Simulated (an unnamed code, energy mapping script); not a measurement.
**EuZn2As2: exchange couplings from total energies**

Aim: the exchange couplings of EuZn2As2 from the energies of a few collinear orders, and the ordering temperature that they give.

Main program and level: unnamed code; PBE with U on Eu f by linear response, ortho-atomic projectors; plane waves, U on orthogonalised atomic orbitals unless named otherwise, collinear spin, no spin–orbit coupling.

This is a report of a sequence of runs, with most program output left out.

## Step 1: Set-up

The structure is trigonal, space group P-3m1 (No. 164). Conventional cell: a = 4.207 Å, b = 4.207 Å, c = 7.088 Å, α = 90.00°, β = 90.00°, γ = 120.00°. Nearest to Eu lie 6 As at 3.08 Å. Zn has 4 As at 2.53 to 2.59 Å nearest. As has 4 Zn at 2.53 to 2.59 Å and 3 Eu at 3.08 Å nearest. Farther neighbours are not listed.

The cell comes from a database of computed structures, and need not be the one that the compound takes in experiment.

With a computed U no number in the result is fitted to experiment, though U carries the errors of its own one-shot run.

## Step 2: Computing U

A small shift of the shell's potential moves charge, once with all else frozen (χ₀) and once with the crystal screening it (χ); U is the difference of their inverses, taken as matrices. The response is summed over a mesh of wavevectors, so that a shifted site feels less of its own images.

input.yaml

```yaml
crystal:
  lattice:
    - [-4.207007071, 0.0, 0.0]
    - [0.0, 0.0, -7.087597453]
    - [1.0e-09, -7.286749994, 0.0]
  atoms:
    - { symbol: Eu, position: [0.5, 0.0, 0.5], spin: 7.0 }
    - { symbol: Eu, position: [0.0, 0.0, 0.0], spin: -7.0 }
    - { symbol: Zn, position: [0.0, 0.63249327, 0.333333334] }
    - { symbol: Zn, position: [0.499999999, 0.63249327, 0.833333334] }
    - { symbol: Zn, position: [0.500000001, 0.36750673, 0.166666666] }
    - { symbol: Zn, position: [0.0, 0.36750673, 0.666666666] }
    - { symbol: As, position: [0.0, 0.26694687, 0.333333334] }
    - { symbol: As, position: [0.499999999, 0.26694687, 0.833333334] }
    - { symbol: As, position: [0.500000001, 0.73305313, 0.166666666] }
    - { symbol: As, position: [0.0, 0.73305313, 0.666666666] }
magnetization:
  spin_polarized: true
kpoints:
  mp_grid: { grid: [8, 4, 4] }
hamiltonian:
  xc: pbe
  hubbard:
    sites: [{ species: Eu, l: f, u_eff: linear-response }]
    projectors: ortho-atomic
    lr: { qmesh: [2, 1, 1], qmesh_shift: [0.5, 0.5, 0.5] }
scf:
  occupations: { method: fermi_dirac, width: 0.1 }
output:
  eigenvalues: true
```

Started as:

```sh
dft run input.yaml --threads 4 --pin off --max-ram 8192MiB --backend cpu --events-out ev --progress --plain --runs-dir out
```

The job ended after 12 min (4 threads of Arm Neoverse V1, shared host; peak memory 4.8 GiB).

Site by site:

```
site  electrons  χ₀ (1/eV)  χ (1/eV)  U (eV)
 Eu1      6.830    -0.9398   -0.1186    7.37
 Eu2      6.830    -0.9398   -0.1186    7.37
```

For Eu1 the on-site elements alone give 1/χ₀ − 1/χ = 7.37 eV, the inverses of the full matrices 7.37 eV, and the program reports 7.37 eV. The state, moments and gap printed next belong to the closing SCF at this U.

The mean over each element's sites is typed into the runs below, where the first set of runs used U = 6 eV on Eu f, ortho-atomic projectors.

## Step 3: One set of occupation matrices for all orders

A corrected shell can settle in several orbital fillings. One parallel run, with an occupation width a fifth wider than the orders use, therefore is to supply the occupation matrices. All orders start from them.

input.yaml

```yaml
crystal:
  lattice:
    - [4.207007071, 0.0, 0.0]
    - [-2.103503536, 3.643374997, 0.0]
    - [0.0, 0.0, 7.087597453]
  atoms:
    - { symbol: Eu, position: [0.0, 0.0, 0.0], spin: 7.0 }
    - { symbol: Zn, position: [0.666666667, 0.333333333, 0.36750673] }
    - { symbol: Zn, position: [0.333333333, 0.666666667, 0.63249327] }
    - { symbol: As, position: [0.666666667, 0.333333333, 0.73305313] }
    - { symbol: As, position: [0.333333333, 0.666666667, 0.26694687] }
magnetization:
  spin_polarized: true
kpoints:
  mp_grid: { grid: [8, 8, 5] }
hamiltonian:
  xc: pbe
  hubbard:
    sites: [{ species: Eu, l: f, u_eff: 7.37 }]
    projectors: ortho-atomic
scf:
  occupations: { method: fermi_dirac, width: 0.12 }
output:
  eigenvalues: true
```

It took 21 s on 4 threads; peak memory 0.68 GiB; 80 s of CPU time.

This step gave:

* final state: ferromagnetic
* electrons in the corrected shells: 6.969 e
* largest moment: 6.906 μB

## Step 4: Parallel start in cell A (10 atoms)

The parallel order is the zero of energy for this cell and mesh.

input.yaml

```yaml
crystal:
  lattice:
    - [-4.207007071, 0.0, 0.0]
    - [0.0, 0.0, -7.087597453]
    - [1.0e-09, -7.286749994, 0.0]
  atoms:
    - { symbol: Eu, position: [0.5, 0.0, 0.5], spin: 7.0 }
    - { symbol: Eu, position: [0.0, 0.0, 0.0], spin: 7.0 }
    - { symbol: Zn, position: [0.0, 0.63249327, 0.333333334] }
    - { symbol: Zn, position: [0.499999999, 0.63249327, 0.833333334] }
    - { symbol: Zn, position: [0.500000001, 0.36750673, 0.166666666] }
    - { symbol: Zn, position: [0.0, 0.36750673, 0.666666666] }
    - { symbol: As, position: [0.0, 0.26694687, 0.333333334] }
    - { symbol: As, position: [0.499999999, 0.26694687, 0.833333334] }
    - { symbol: As, position: [0.500000001, 0.73305313, 0.166666666] }
    - { symbol: As, position: [0.0, 0.73305313, 0.666666666] }
magnetization:
  spin_polarized: true
kpoints:
  mp_grid: { grid: [7, 5, 4] }
hamiltonian:
  xc: pbe
  hubbard:
    sites:
      - { species: Eu, l: f, u_eff: 7.37 }
      - { site: 0, l: f, u_eff: 7.37, starting_ns: [{ spin: up, occupation_matrix: eu1_major }, { spin: down, occupation_matrix: eu1_minor }] }
      - { site: 1, l: f, u_eff: 7.37, starting_ns: [{ spin: up, occupation_matrix: eu1_major }, { spin: down, occupation_matrix: eu1_minor }] }
    projectors: ortho-atomic
    occupation_matrices:
      eu1_major:
        matrix:
          - [0.996, 0.0, 0.0, 0.0, 0.0, 0.0, 0.001]
          - [0.0, 0.994, 0.0, 0.0, -0.002, 0.0, 0.0]
          - [0.0, 0.0, 0.994, -0.002, 0.0, 0.0, 0.0]
          - [0.0, 0.0, -0.002, 0.994, 0.0, 0.0, 0.0]
          - [0.0, -0.002, 0.0, 0.0, 0.994, 0.0, 0.0]
          - [0.0, 0.0, 0.0, 0.0, 0.0, 0.996, 0.0]
          - [0.001, 0.0, 0.0, 0.0, 0.0, 0.0, 0.994]
      eu1_minor:
        matrix:
          - [0.002, 0.0, 0.0, 0.0, 0.0, 0.0, -0.001]
          - [0.0, 0.001, 0.0, 0.0, 0.0, 0.0, 0.0]
          - [0.0, 0.0, 0.001, 0.0, 0.0, 0.0, 0.0]
          - [0.0, 0.0, 0.0, 0.002, 0.0, 0.0, 0.0]
          - [0.0, 0.0, 0.0, 0.0, 0.002, 0.0, 0.0]
          - [0.0, 0.0, 0.0, 0.0, 0.0, 0.001, 0.0]
          - [-0.001, 0.0, 0.0, 0.0, 0.0, 0.0, 0.002]
scf:
  occupations: { method: fermi_dirac, width: 0.1 }
output:
  eigenvalues: true
```

Wall time 61 s (4 threads); peak memory 1.8 GiB.

Spin moment in the sphere by atom:

```
atom  spin moment in the sphere (μB)
 Eu1                            6.91
 Eu2                            6.91
 Zn3                           -0.01
 Zn4                           -0.01
 Zn5                           -0.01
 Zn6                           -0.01
 As7                           -0.03
 As8                           -0.03
 As9                           -0.03
As10                           -0.03
```

The run ends ferromagnetic.

## Step 5: Order 2: compensated +−, cell A of 10 atoms

This order reverses 4 of the 6 neighbours at 4.21 Å, 0 of the 2 neighbours at 7.09 Å and 4 of the 6 neighbours at 7.29 Å, counted for an average magnetic atom.

input.yaml, as its differences from that of step 4:

```diff
@@ -7,3 +7,3 @@
     - { symbol: Eu, position: [0.5, 0.0, 0.5], spin: 7.0 }
-    - { symbol: Eu, position: [0.0, 0.0, 0.0], spin: 7.0 }
+    - { symbol: Eu, position: [0.0, 0.0, 0.0], spin: -7.0 }
     - { symbol: Zn, position: [0.0, 0.63249327, 0.333333334] }
@@ -26,3 +26,3 @@
       - { site: 0, l: f, u_eff: 7.37, starting_ns: [{ spin: up, occupation_matrix: eu1_major }, { spin: down, occupation_matrix: eu1_minor }] }
-      - { site: 1, l: f, u_eff: 7.37, starting_ns: [{ spin: up, occupation_matrix: eu1_major }, { spin: down, occupation_matrix: eu1_minor }] }
+      - { site: 1, l: f, u_eff: 7.37, starting_ns: [{ spin: up, occupation_matrix: eu1_minor }, { spin: down, occupation_matrix: eu1_major }] }
     projectors: ortho-atomic
```

Run time: 31 s. Hardware: 4 threads; peak memory 1.8 GiB.

Spin moment in the sphere by atom:

```
atom  spin moment in the sphere (μB)
 Eu1                            6.91
 Eu2                           -6.91
 Zn3                            0.00
 Zn4                            0.00
 Zn5                            0.00
 Zn6                            0.00
 As7                            0.00
 As8                            0.00
 As9                            0.00
As10                            0.00
```

The run ends antiferromagnetic, 2.69 meV a magnetic atom above the parallel order of its cell (energies taken at zero occupation width, not the printed F).

## Step 6: Parallel start in cell B (10 atoms)

The parallel order again, as the reference for this cell.

This run holds the same structure in another cell (b 7.088 → 7.287 Å, c 7.287 → 8.242 Å, α 90.0 → 116.2°, β 90.0 → 104.8°).

input.yaml

```yaml
crystal:
  lattice:
    - [-4.207007071, 0.0, 0.0]
    - [-1.0e-09, 7.286749994, 0.0]
    - [2.103503536, -3.643374997, -7.087597453]
  atoms:
    - { symbol: Eu, position: [0.0, 0.0, 0.0], spin: 7.0 }
    - { symbol: Eu, position: [0.5, 0.5, 0.0], spin: 7.0 }
    - { symbol: Zn, position: [0.316246634, 0.982913302, 0.63249327] }
    - { symbol: Zn, position: [0.816246635, 0.482913302, 0.63249327] }
    - { symbol: Zn, position: [0.683753366, 0.017086698, 0.36750673] }
    - { symbol: Zn, position: [0.183753365, 0.517086698, 0.36750673] }
    - { symbol: As, position: [0.133473434, 0.800140101, 0.26694687] }
    - { symbol: As, position: [0.633473435, 0.300140102, 0.26694687] }
    - { symbol: As, position: [0.866526565, 0.199859898, 0.73305313] }
    - { symbol: As, position: [0.366526565, 0.699859898, 0.73305313] }
magnetization:
  spin_polarized: true
kpoints:
  mp_grid: { grid: [8, 5, 8] }
hamiltonian:
  xc: pbe
  hubbard:
    sites:
      - { species: Eu, l: f, u_eff: 7.37 }
      - { site: 0, l: f, u_eff: 7.37, starting_ns: [{ spin: up, occupation_matrix: eu1_major }, { spin: down, occupation_matrix: eu1_minor }] }
      - { site: 1, l: f, u_eff: 7.37, starting_ns: [{ spin: up, occupation_matrix: eu1_major }, { spin: down, occupation_matrix: eu1_minor }] }
    projectors: ortho-atomic
    occupation_matrices:
      eu1_major:
        matrix:
          - [0.996, 0.0, 0.0, 0.0, 0.0, 0.0, 0.001]
          - [0.0, 0.994, 0.0, 0.0, -0.002, 0.0, 0.0]
          - [0.0, 0.0, 0.994, -0.002, 0.0, 0.0, 0.0]
          - [0.0, 0.0, -0.002, 0.994, 0.0, 0.0, 0.0]
          - [0.0, -0.002, 0.0, 0.0, 0.994, 0.0, 0.0]
          - [0.0, 0.0, 0.0, 0.0, 0.0, 0.996, 0.0]
          - [0.001, 0.0, 0.0, 0.0, 0.0, 0.0, 0.994]
      eu1_minor:
        matrix:
          - [0.002, 0.0, 0.0, 0.0, 0.0, 0.0, -0.001]
          - [0.0, 0.001, 0.0, 0.0, 0.0, 0.0, 0.0]
          - [0.0, 0.0, 0.001, 0.0, 0.0, 0.0, 0.0]
          - [0.0, 0.0, 0.0, 0.002, 0.0, 0.0, 0.0]
          - [0.0, 0.0, 0.0, 0.0, 0.002, 0.0, 0.0]
          - [0.0, 0.0, 0.0, 0.0, 0.0, 0.001, 0.0]
          - [-0.001, 0.0, 0.0, 0.0, 0.0, 0.0, 0.002]
scf:
  occupations: { method: fermi_dirac, width: 0.1 }
output:
  eigenvalues: true
```

Elapsed: 97 s, on 4 threads; peak memory 3.1 GiB.

The run ends ferromagnetic. For each magnetic atom its energy differs from the parallel run of the first cell by -2.59 meV, an error that one common reference would have brought in.

## Step 7: Run 4 (compensated +−; cell B, 10 atoms)

This order reverses 4 of the 6 neighbours at 4.21 Å, 2 of the 2 neighbours at 7.09 Å and 4 of the 6 neighbours at 7.29 Å, counted for an average magnetic atom.

input.yaml, as its differences from that of step 6:

```diff
@@ -7,3 +7,3 @@
     - { symbol: Eu, position: [0.0, 0.0, 0.0], spin: 7.0 }
-    - { symbol: Eu, position: [0.5, 0.5, 0.0], spin: 7.0 }
+    - { symbol: Eu, position: [0.5, 0.5, 0.0], spin: -7.0 }
     - { symbol: Zn, position: [0.316246634, 0.982913302, 0.63249327] }
@@ -26,3 +26,3 @@
       - { site: 0, l: f, u_eff: 7.37, starting_ns: [{ spin: up, occupation_matrix: eu1_major }, { spin: down, occupation_matrix: eu1_minor }] }
-      - { site: 1, l: f, u_eff: 7.37, starting_ns: [{ spin: up, occupation_matrix: eu1_major }, { spin: down, occupation_matrix: eu1_minor }] }
+      - { site: 1, l: f, u_eff: 7.37, starting_ns: [{ spin: up, occupation_matrix: eu1_minor }, { spin: down, occupation_matrix: eu1_major }] }
     projectors: ortho-atomic
```

Wall time 97 s (4 threads); peak memory 3.1 GiB; 6.4 min of CPU time.

The run ends antiferromagnetic, 3.10 meV a magnetic atom above the parallel order of its cell (energies taken at zero occupation width, not the printed F).

## Step 8: Parallel start in cell C (15 atoms)

A new cell needs its own zero of energy.

input.yaml

```yaml
crystal:
  lattice:
    - [0.0, 0.0, -7.087597453]
    - [-1.0e-09, 7.286749994, 0.0]
    - [6.310510607, -3.643374997, 0.0]
  atoms:
    - { symbol: Eu, position: [0.0, 0.0, 0.0], spin: 7.0 }
    - { symbol: Eu, position: [0.0, 0.333333333, 0.666666667], spin: 7.0 }
    - { symbol: Eu, position: [0.0, 0.666666667, 0.333333333], spin: 7.0 }
    - { symbol: Zn, position: [0.63249327, 0.333333333, 0.333333334] }
    - { symbol: Zn, position: [0.63249327, 0.666666667, 0.0] }
    - { symbol: Zn, position: [0.63249327, 0.0, 0.666666667] }
    - { symbol: Zn, position: [0.36750673, 0.333333333, 0.0] }
    - { symbol: Zn, position: [0.36750673, 0.666666667, 0.666666666] }
    - { symbol: Zn, position: [0.36750673, 0.0, 0.333333333] }
    - { symbol: As, position: [0.26694687, 0.333333333, 0.333333334] }
    - { symbol: As, position: [0.26694687, 0.666666667, 0.0] }
    - { symbol: As, position: [0.26694687, 0.0, 0.666666667] }
    - { symbol: As, position: [0.73305313, 0.333333333, 0.0] }
    - { symbol: As, position: [0.73305313, 0.666666667, 0.666666666] }
    - { symbol: As, position: [0.73305313, 0.0, 0.333333333] }
magnetization:
  spin_polarized: true
kpoints:
  mp_grid: { grid: [5, 5, 5] }
hamiltonian:
  xc: pbe
  hubbard:
    sites:
      - { species: Eu, l: f, u_eff: 7.37 }
      - { site: 0, l: f, u_eff: 7.37, starting_ns: [{ spin: up, occupation_matrix: eu1_major }, { spin: down, occupation_matrix: eu1_minor }] }
      - { site: 1, l: f, u_eff: 7.37, starting_ns: [{ spin: up, occupation_matrix: eu1_major }, { spin: down, occupation_matrix: eu1_minor }] }
      - { site: 2, l: f, u_eff: 7.37, starting_ns: [{ spin: up, occupation_matrix: eu1_major }, { spin: down, occupation_matrix: eu1_minor }] }
    projectors: ortho-atomic
    occupation_matrices:
      eu1_major:
        matrix:
          - [0.996, 0.0, 0.0, 0.0, 0.0, 0.0, 0.001]
          - [0.0, 0.994, 0.0, 0.0, -0.002, 0.0, 0.0]
          - [0.0, 0.0, 0.994, -0.002, 0.0, 0.0, 0.0]
          - [0.0, 0.0, -0.002, 0.994, 0.0, 0.0, 0.0]
          - [0.0, -0.002, 0.0, 0.0, 0.994, 0.0, 0.0]
          - [0.0, 0.0, 0.0, 0.0, 0.0, 0.996, 0.0]
          - [0.001, 0.0, 0.0, 0.0, 0.0, 0.0, 0.994]
      eu1_minor:
        matrix:
          - [0.002, 0.0, 0.0, 0.0, 0.0, 0.0, -0.001]
          - [0.0, 0.001, 0.0, 0.0, 0.0, 0.0, 0.0]
          - [0.0, 0.0, 0.001, 0.0, 0.0, 0.0, 0.0]
          - [0.0, 0.0, 0.0, 0.002, 0.0, 0.0, 0.0]
          - [0.0, 0.0, 0.0, 0.0, 0.002, 0.0, 0.0]
          - [0.0, 0.0, 0.0, 0.0, 0.0, 0.001, 0.0]
          - [-0.001, 0.0, 0.0, 0.0, 0.0, 0.0, 0.002]
scf:
  occupations: { method: fermi_dirac, width: 0.1 }
output:
  eigenvalues: true
```

Elapsed: 70 s, on 4 threads; peak memory 2.4 GiB; 4.6 min of CPU time.

The run ends ferromagnetic. For each magnetic atom its energy differs from the parallel run of the first cell by -3.60 meV, an error that one common reference would have brought in.

## Step 9: Uncompensated ++− start in cell C (15 atoms)

This order reverses 4 of the 6 neighbours at 4.21 Å, 0 of the 2 neighbours at 7.09 Å and 0 of the 6 neighbours at 7.29 Å, counted for an average magnetic atom.

input.yaml, as its differences from that of step 8:

```diff
@@ -8,3 +8,3 @@
     - { symbol: Eu, position: [0.0, 0.333333333, 0.666666667], spin: 7.0 }
-    - { symbol: Eu, position: [0.0, 0.666666667, 0.333333333], spin: 7.0 }
+    - { symbol: Eu, position: [0.0, 0.666666667, 0.333333333], spin: -7.0 }
     - { symbol: Zn, position: [0.63249327, 0.333333333, 0.333333334] }
@@ -32,3 +32,3 @@
       - { site: 1, l: f, u_eff: 7.37, starting_ns: [{ spin: up, occupation_matrix: eu1_major }, { spin: down, occupation_matrix: eu1_minor }] }
-      - { site: 2, l: f, u_eff: 7.37, starting_ns: [{ spin: up, occupation_matrix: eu1_major }, { spin: down, occupation_matrix: eu1_minor }] }
+      - { site: 2, l: f, u_eff: 7.37, starting_ns: [{ spin: up, occupation_matrix: eu1_minor }, { spin: down, occupation_matrix: eu1_major }] }
     projectors: ortho-atomic
```

It took 64 s on 4 threads; peak memory 2.3 GiB; 4.2 min of CPU time.

The run ends ferrimagnetic, 3.48 meV a magnetic atom above the parallel order of its cell (energies taken at zero occupation width, not the printed F).

## Step 10: Order 7: parallel, cell D of 10 atoms

input.yaml

```yaml
crystal:
  lattice:
    - [4.207007071, 0.0, 0.0]
    - [-2.103503536, 3.643374997, 0.0]
    - [0.0, 0.0, 14.175194906]
  atoms:
    - { symbol: Eu, position: [0.0, 0.0, 0.0], spin: 7.0 }
    - { symbol: Eu, position: [0.0, 0.0, 0.5], spin: 7.0 }
    - { symbol: Zn, position: [0.666666667, 0.333333333, 0.183753365] }
    - { symbol: Zn, position: [0.666666667, 0.333333333, 0.683753365] }
    - { symbol: Zn, position: [0.333333333, 0.666666667, 0.316246635] }
    - { symbol: Zn, position: [0.333333333, 0.666666667, 0.816246635] }
    - { symbol: As, position: [0.666666667, 0.333333333, 0.366526565] }
    - { symbol: As, position: [0.666666667, 0.333333333, 0.866526565] }
    - { symbol: As, position: [0.333333333, 0.666666667, 0.133473435] }
    - { symbol: As, position: [0.333333333, 0.666666667, 0.633473435] }
magnetization:
  spin_polarized: true
kpoints:
  mp_grid: { grid: [8, 8, 3] }
hamiltonian:
  xc: pbe
  hubbard:
    sites:
      - { species: Eu, l: f, u_eff: 7.37 }
      - { site: 0, l: f, u_eff: 7.37, starting_ns: [{ spin: up, occupation_matrix: eu1_major }, { spin: down, occupation_matrix: eu1_minor }] }
      - { site: 1, l: f, u_eff: 7.37, starting_ns: [{ spin: up, occupation_matrix: eu1_major }, { spin: down, occupation_matrix: eu1_minor }] }
    projectors: ortho-atomic
    occupation_matrices:
      eu1_major:
        matrix:
          - [0.996, 0.0, 0.0, 0.0, 0.0, 0.0, 0.001]
          - [0.0, 0.994, 0.0, 0.0, -0.002, 0.0, 0.0]
          - [0.0, 0.0, 0.994, -0.002, 0.0, 0.0, 0.0]
          - [0.0, 0.0, -0.002, 0.994, 0.0, 0.0, 0.0]
          - [0.0, -0.002, 0.0, 0.0, 0.994, 0.0, 0.0]
          - [0.0, 0.0, 0.0, 0.0, 0.0, 0.996, 0.0]
          - [0.001, 0.0, 0.0, 0.0, 0.0, 0.0, 0.994]
      eu1_minor:
        matrix:
          - [0.002, 0.0, 0.0, 0.0, 0.0, 0.0, -0.001]
          - [0.0, 0.001, 0.0, 0.0, 0.0, 0.0, 0.0]
          - [0.0, 0.0, 0.001, 0.0, 0.0, 0.0, 0.0]
          - [0.0, 0.0, 0.0, 0.002, 0.0, 0.0, 0.0]
          - [0.0, 0.0, 0.0, 0.0, 0.002, 0.0, 0.0]
          - [0.0, 0.0, 0.0, 0.0, 0.0, 0.001, 0.0]
          - [-0.001, 0.0, 0.0, 0.0, 0.0, 0.0, 0.002]
scf:
  occupations: { method: fermi_dirac, width: 0.1 }
output:
  eigenvalues: true
```

Elapsed: 40 s, on 4 threads; peak memory 1.4 GiB; 2.6 min of CPU time.

The run ends ferromagnetic. For each magnetic atom its energy differs from the parallel run of the first cell by 0.28 meV, an error that one common reference would have brought in.

(Continued in part 2 of 2.)

[Logs and program files are shortened in this print: banners, set-up blocks, solver, clock and traceback lines can be left out without a mark of their own.]

[Logs are printed without paths, hosts, clocks, repeated set-up lines and the standing remarks that a program may print on its own settings, such as how far it seeks lower states.]

[Hosts, paths, dates, database ids (printed as entryN), source tags and the programs' standing remarks are cut or masked in the printed files.]

[Where a cell is said to come from a database of computed structures, the database is the Materials Project.]
